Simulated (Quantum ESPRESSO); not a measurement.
# ZnSe (Stilleite): potentials for phonons

Wanted: the same phonon run on ZnSe (Stilleite) at several levels.

Main program and level: Quantum ESPRESSO 7.5; DFT LDA, scalar-relativistic, plane waves, JTH PAW pseudopotentials.

**What experiment says.**

For ZnSe, zincblende (pure ZnSe, earlier work), “Phonon-based partition of (ZnSe-like) semiconductor mixed crystals on approach to their pressure-induced structural transition” (2020, arxiv:2008.07187) quotes earlier work: Raman mode (TO) about 207 cm⁻¹ [Literature Raman frequency quoted as a normalising parameter in the cross-section model].

### Step 1. The structure

Symmetry: F-43m, No. 216, cubic system. The conventional cell has a = 5.668 Å, b = 5.668 Å, c = 5.668 Å, α = 90.00°, β = 90.00°, γ = 90.00°. Nearest to Zn lie 4 Se at 2.45 Å. Nearest to Se lie 4 Zn at 2.45 Å. Farther neighbours and most contacts between anions are not listed.

Coordinates:

```cif
data_structure
_symmetry_space_group_name_H-M 'F-43m'
_symmetry_Int_Tables_number 216
_cell_length_a 5.6676
_cell_length_b 5.6676
_cell_length_c 5.6676
_cell_angle_alpha 90.000
_cell_angle_beta 90.000
_cell_angle_gamma 90.000
_cell_volume 182.05
loop_
_atom_site_label
_atom_site_type_symbol
_atom_site_symmetry_multiplicity
_atom_site_Wyckoff_symbol
_atom_site_fract_x
_atom_site_fract_y
_atom_site_fract_z
_atom_site_occupancy
Zn1 Zn 4 a 0.00000 0.00000 0.00000 1
Se1 Se 4 d 0.25000 0.25000 0.75000 1
```

### Step 2. A probe with smearing

A cheap run with smearing and empty bands tells whether the crystal has a gap, which decides between fixed occupations and smearing later on.

File probe.in:

```
 &control
    calculation='scf',
    prefix='x',
    outdir='./tmp',
    pseudo_dir='./pseudo',
    tprnfor=.true.,
    tstress=.true.,
    verbosity='high',
 /
 &system
    ibrav=0,
    nat=2,
    ntyp=2,
    ecutwfc=50.0,
    ecutrho=250.0,
    occupations='smearing',
    smearing='gaussian',
    degauss=0.01,
 /
 &electrons
    conv_thr=1.0d-07,
    mixing_beta=0.7,
    electron_maxstep=100,
 /
ATOMIC_SPECIES
 Zn     65.3800  Zn.upf
 Se     78.9710  Se.upf
CELL_PARAMETERS angstrom
     0.000000000    2.833800000    2.833800000
     2.833800000    0.000000000    2.833800000
     2.833800000    2.833800000    0.000000000
ATOMIC_POSITIONS crystal
 Zn     0.000000000   0.000000000   0.000000000
 Se     0.250000000   0.250000000   0.250000000
K_POINTS automatic
 6 6 6 0 0 0
```

On the command line:

```
$ OMP_NUM_THREADS=1 mpirun -n 4 pw.x -nk 4 -in probe.in > probe.out
```

The log of the run:

```text
[banners, grids, parts of the stress and lines that vanish by symmetry left out]
Program PWSCF v.7.5
     file Zn.upf: wavefunction(s)  0S 0P 0P 3D 0D renormalized
     file Se.upf: wavefunction(s)  0S 4P 0P renormalized
[...]
kinetic-energy cutoff     =      50.0000  Ry
     charge density cutoff     =     250.0000  Ry
     scf convergence threshold =      1.0E-07
[...]
Exchange-correlation= SLA PW NOGX NOGC
                           (   1   4   0   0   0   0   0)
[...]
24 Sym. Ops. (no inversion) found
[...]
(     0          1          0      )
                  (     0          0          1      )
[...]
( -0.0000000  1.0000000  0.0000000 )
                  ( -0.0000000  0.0000000  1.0000000 )
[...]
(     1          0         -1      )
                  (     0          0         -1      )
[...]
(  0.0000000  1.0000000 -0.0000000 )
[...]
(     1         -1          0      )
                  (     0         -1          0      )
[...]
(  0.0000000 -0.0000000  1.0000000 )
                  (  0.0000000 -1.0000000  0.0000000 )
[...]
number of k points=    16  Gaussian smearing, width (Ry)=  0.0100
[...]
End of self-consistent calculation
[...]
the Fermi energy is     6.2770 ev
!    total energy              =    -421.49787756 Ry
[...]
convergence has been achieved in   7 iterations
[...]
atom    1 type  1   force =     0.00000000    0.00000000   -0.00000000
     atom    2 type  2   force =    -0.00000000   -0.00000000    0.00000000
[...]
Total force =     0.000000     Total SCF correction =     0.000000
[...]
total   stress  (Ry/bohr**3)                   (kbar)     P=      -25.40
[...]
XML data file, charge density, pseudopotentials, collected wavefunctions

   JOB DONE.
```

Run time: 3.2 s. Hardware: 4 MPI ranks of Arm Neoverse V2, shared host; 12 s of CPU time.

Read from the output:

| Property | Result |
| --- | --- |
| volume per atom | 22.76 Å³ |
| pressure | -2.54 GPa |
| gap on the k-mesh | 1.032 eV |

A gap of 1.0 eV opens on this mesh, so the crystal is taken as an insulator; the start stands at -2.5 GPa.

### Step 3. Relaxation

The harmonic expansion starts where the forces on the atoms vanish, and stress shifts the frequencies, so cell and atoms are relaxed with tight thresholds.

File relax.in:

```
 &control
    calculation='vc-relax',
    prefix='x',
    outdir='./tmp',
    pseudo_dir='./pseudo',
    tprnfor=.true.,
    tstress=.true.,
    forc_conv_thr=2.0d-05,
    etot_conv_thr=1.0d-07,
    nstep=40,
 /
 &system
    ibrav=0,
    nat=2,
    ntyp=2,
    ecutwfc=50.0,
    ecutrho=250.0,
    occupations='fixed',
    nbnd=11,
 /
 &electrons
    conv_thr=1.0d-11,
    mixing_beta=0.7,
    electron_maxstep=100,
 /
 &ions
 /
 &cell
    press_conv_thr=0.2,
 /
ATOMIC_SPECIES
 Zn     65.3800  Zn.upf
 Se     78.9710  Se.upf
CELL_PARAMETERS angstrom
     0.000000000    2.833800000    2.833800000
     2.833800000    0.000000000    2.833800000
     2.833800000    2.833800000    0.000000000
ATOMIC_POSITIONS crystal
 Zn     0.000000000   0.000000000   0.000000000
 Se     0.250000000   0.250000000   0.250000000
K_POINTS automatic
 8 8 8 0 0 0
```

On the command line:

```
$ OMP_NUM_THREADS=1 mpirun -n 4 pw.x -nk 4 -in relax.in > relax.out
```

The log of the run:

```text
[banners, grids, parts of the stress and lines that vanish by symmetry left out]
[banner, memory and clock lines left out]
Program PWSCF v.7.5

[...]
kinetic-energy cutoff     =      50.0000  Ry
     charge density cutoff     =     250.0000  Ry
     scf convergence threshold =      1.0E-11
[...]
energy convergence thresh.=      1.0E-07
     force convergence thresh. =      2.0E-05
     press convergence thresh. =      2.0E-01
     Exchange-correlation= SLA PW NOGX NOGC
                           (   1   4   0   0   0   0   0)
[...]
24 Sym. Ops. (no inversion) found
[...]
number of k points=    29
[...]
End of self-consistent calculation
[...]
highest occupied, lowest unoccupied level (ev):     5.7479    6.7825
!    total energy              =    -421.49833090 Ry
[...]
convergence has been achieved in  12 iterations
[...]
atom    1 type  1   force =     0.00000000    0.00000000   -0.00000000
     atom    2 type  2   force =     0.00000000   -0.00000000    0.00000000
     Total force =     0.000000     Total SCF correction =     0.000000
[...]
total   stress  (Ry/bohr**3)                   (kbar)     P=      -34.21
[...]
number of bfgs steps    =   0
[...]
CELL_PARAMETERS (angstrom)
[...]
ATOMIC_POSITIONS (crystal)
Zn              -0.0000000000       -0.0000000000        0.0000000000
Se               0.2500000000        0.2500000000        0.2500000000
[...]
New effective cutoffs (rho, wfc):  252.10   50.58
[...]
End of self-consistent calculation
[...]
highest occupied, lowest unoccupied level (ev):     5.9775    7.0825
!    total energy              =    -421.49938986 Ry
[...]
convergence has been achieved in  27 iterations
[...]
atom    1 type  1   force =     0.00000000    0.00000000   -0.00000000
     atom    2 type  2   force =     0.00000000    0.00000000   -0.00000000
     Total force =     0.000000     Total SCF correction =     0.000000
[...]
total   stress  (Ry/bohr**3)                   (kbar)     P=      -24.16
[...]
number of bfgs steps    =   1
[...]
CELL_PARAMETERS (angstrom)
[...]
ATOMIC_POSITIONS (crystal)
Zn               0.0000000000       -0.0000000000        0.0000000000
Se               0.2500000000        0.2500000000        0.2500000000
[...]
New effective cutoffs (rho, wfc):  256.58   51.48
[...]
End of self-consistent calculation
[...]
highest occupied, lowest unoccupied level (ev):     6.3331    7.5467
!    total energy              =    -421.50022959 Ry
[...]
convergence has been achieved in  29 iterations
[...]
atom    1 type  1   force =    -0.00000000   -0.00000000   -0.00000000
     atom    2 type  2   force =     0.00000000    0.00000000    0.00000000
     Total force =     0.000000     Total SCF correction =     0.000000
[...]
total   stress  (Ry/bohr**3)                   (kbar)     P=       -6.91
[...]
number of bfgs steps    =   2
[...]
CELL_PARAMETERS (angstrom)
[...]
ATOMIC_POSITIONS (crystal)
[...]
New effective cutoffs (rho, wfc):  258.36   51.83
[...]
End of self-consistent calculation
[...]
highest occupied, lowest unoccupied level (ev):     6.4761    7.7330
!    total energy              =    -421.50029724 Ry
[...]
convergence has been achieved in  30 iterations
[...]
atom    1 type  1   force =     0.00000000   -0.00000000    0.00000000
     atom    2 type  2   force =     0.00000000   -0.00000000   -0.00000000
     Total force =     0.000000     Total SCF correction =     0.000000
[...]
total   stress  (Ry/bohr**3)                   (kbar)     P=        0.44
[...]
number of bfgs steps    =   3
[...]
CELL_PARAMETERS (angstrom)
[...]
ATOMIC_POSITIONS (crystal)
[...]
New effective cutoffs (rho, wfc):  258.26   51.81
[...]
End of self-consistent calculation
[...]
highest occupied, lowest unoccupied level (ev):     6.4675    7.7219
!    total energy              =    -421.50029750 Ry
[...]
convergence has been achieved in  28 iterations
[...]
atom    1 type  1   force =     0.00000000    0.00000000   -0.00000000
     atom    2 type  2   force =     0.00000000   -0.00000000   -0.00000000
     Total force =     0.000000     Total SCF correction =     0.000000
[...]
total   stress  (Ry/bohr**3)                   (kbar)     P=       -0.01
[...]
number of bfgs steps    =   4
[...]
small trust_radius: resetting bfgs history
[...]
CELL_PARAMETERS (angstrom)
[...]
ATOMIC_POSITIONS (crystal)
[...]
New effective cutoffs (rho, wfc):  258.26   51.81
[...]
End of self-consistent calculation
[...]
highest occupied, lowest unoccupied level (ev):     6.4675    7.7219
!    total energy              =    -421.50029750 Ry
[...]
convergence has been achieved in  14 iterations
[...]
atom    1 type  1   force =     0.00000000    0.00000000    0.00000000
     atom    2 type  2   force =     0.00000000    0.00000000    0.00000000
     Total force =     0.000000     Total SCF correction =     0.000000
[...]
total   stress  (Ry/bohr**3)                   (kbar)     P=       -0.02
[...]
bfgs converged in   6 scf cycles and   5 bfgs steps
[...]
End of BFGS Geometry Optimization
     Final enthalpy           =    -421.5002974972 Ry
     File ./tmp/x.bfgs deleted, as requested
[...]
CELL_PARAMETERS (angstrom)
[...]
ATOMIC_POSITIONS (crystal)
Zn               0.0000000000        0.0000000000        0.0000000000
Se               0.2500000000        0.2500000000        0.2500000000
[...]
Final scf calculation at the relaxed structure.
[...]
kinetic-energy cutoff     =      50.0000  Ry
     charge density cutoff     =     250.0000  Ry
     scf convergence threshold =      1.0E-13
[...]
press convergence thresh. =      2.0E-01
     Exchange-correlation= SLA PW NOGX NOGC
                           (   1   4   0   0   0   0   0)
[...]
24 Sym. Ops. (no inversion) found
[...]
number of k points=    29
[...]
c_bands:  1 eigenvalues not converged
     c_bands:  1 eigenvalues not converged
     c_bands:  1 eigenvalues not converged
     c_bands:  1 eigenvalues not converged
     c_bands:  1 eigenvalues not converged
     c_bands:  1 eigenvalues not converged
     c_bands:  1 eigenvalues not converged
[...]
End of self-consistent calculation
[...]
highest occupied, lowest unoccupied level (ev):     6.4675    7.7219
!    total energy              =    -421.50028912 Ry
[...]
convergence has been achieved in  19 iterations
[...]
atom    1 type  1   force =    -0.00000000   -0.00000000    0.00000000
     atom    2 type  2   force =     0.00000000    0.00000000   -0.00000000
     Total force =     0.000000     Total SCF correction =     0.000000
[...]
total   stress  (Ry/bohr**3)                   (kbar)     P=       -0.03
[...]
XML data file, charge density, pseudopotentials, collected wavefunctions
```

Wall time 59 s (4 MPI ranks).

The steps of the relaxation:

| step | energy less that of the first step (eV) | largest force (eV/Å) | pressure (GPa) | volume (Å³) |
| --- | --- | --- | --- | --- |
| 1 | 0.0000 | 0.0000 | -3.42 | 45.51 |
| 2 | -0.0144 | 0.0000 | -2.42 | 44.72 |
| 3 | -0.0258 | 0.0000 | -0.69 | 43.56 |
| 4 | -0.0268 | 0.0000 | 0.04 | 43.11 |
| 5 | -0.0268 | 0.0000 | 0.00 | 43.13 |
| 6 | -0.0268 | 0.0000 | 0.00 | 43.13 |
| 7 | -0.0266 | 0.0000 | 0.00 | 43.13 |

| conventional cell, symmetrised | before | after | change |
| --- | --- | --- | --- |
| a (Å) | 5.668 | 5.567 | -1.8 % |
| b (Å) | 5.668 | 5.567 | -1.8 % |
| c (Å) | 5.668 | 5.567 | -1.8 % |
| volume (Å³/atom) | 22.76 | 21.57 | -5.2 % |

The relaxed structure:

```xyz
2
Lattice="0.0000 2.7835 2.7835 2.7835 0.0000 2.7835 2.7835 2.7835 0.0000" Properties=species:S:1:pos:R:3 pbc="T T T"
Zn    0.0000    0.0000    0.0000
Se    1.3918    1.3918    1.3918
```

The last row of the table of steps is pw.x's closing run on a basis chosen anew for the final cell, so its energy can jump.

This step gave:

```yaml
volume_per_atom: 21.57 Å³
pressure: -0.003000 GPa
gap_on_the_k_mesh: 1.254 eV
```

The volume changes by -5.2 % from the cell with which this run began.

### Step 4. Ground state

Perturbation theory inherits every error of the wavefunctions, so the threshold is set near the limit of the arithmetic. With a gap, occupations are fixed, which also allows the response to an electric field.

File scf.in:

```
 &control
    calculation='scf',
    prefix='x',
    outdir='./tmp',
    pseudo_dir='./pseudo',
    tprnfor=.true.,
    tstress=.true.,
 /
 &system
    ibrav=0,
    nat=2,
    ntyp=2,
    ecutwfc=50.0,
    ecutrho=250.0,
    occupations='fixed',
    nbnd=11,
 /
 &electrons
    conv_thr=1.0d-12,
    mixing_beta=0.7,
    electron_maxstep=100,
 /
ATOMIC_SPECIES
 Zn     65.3800  Zn.upf
 Se     78.9710  Se.upf
CELL_PARAMETERS angstrom
     0.000000000    2.783511981    2.783511981
     2.783511981    0.000000000    2.783511981
     2.783511981    2.783511981    0.000000000
ATOMIC_POSITIONS crystal
 Zn     0.000000000   0.000000000   0.000000000
 Se     0.250000000   0.250000000   0.250000000
K_POINTS automatic
 8 8 8 0 0 0
```

On the command line:

```
$ OMP_NUM_THREADS=1 mpirun -n 4 pw.x -nk 4 -in scf.in > scf.out
```

The log of the run:

```text
[banners, grids, parts of the stress and lines that vanish by symmetry left out]
[banner, memory and clock lines left out]
Program PWSCF v.7.5

[...]
kinetic-energy cutoff     =      50.0000  Ry
     charge density cutoff     =     250.0000  Ry
     scf convergence threshold =      1.0E-12
[...]
Exchange-correlation= SLA PW NOGX NOGC
                           (   1   4   0   0   0   0   0)
[...]
24 Sym. Ops. (no inversion) found
[...]
number of k points=    29
[...]
End of self-consistent calculation
[...]
highest occupied, lowest unoccupied level (ev):     6.4675    7.7219
!    total energy              =    -421.50028912 Ry
[...]
convergence has been achieved in  12 iterations
[...]
atom    1 type  1   force =     0.00000000   -0.00000000    0.00000000
     atom    2 type  2   force =     0.00000000   -0.00000000   -0.00000000
     Total force =     0.000000     Total SCF correction =     0.000000
[...]
total   stress  (Ry/bohr**3)                   (kbar)     P=       -0.02
[...]
XML data file, charge density, pseudopotentials, collected wavefunctions
```

The job ended after 6.4 s (4 MPI ranks; 25 s of CPU time).

Read from the output:

* pressure: -0.002 GPa

The cell stands at -0.002 GPa, close enough for phonons.

(Continued in part 2 of 3.)

[Host names and launcher messages were left out of these logs when they were recorded.]

[Logs are printed without paths, hosts, clocks, repeated set-up lines and the standing remarks that a program may print on its own settings, such as how far it seeks lower states.]

[Hosts, paths, dates, database ids (printed as entryN), source tags and the programs' standing remarks are cut or masked in the printed files.]
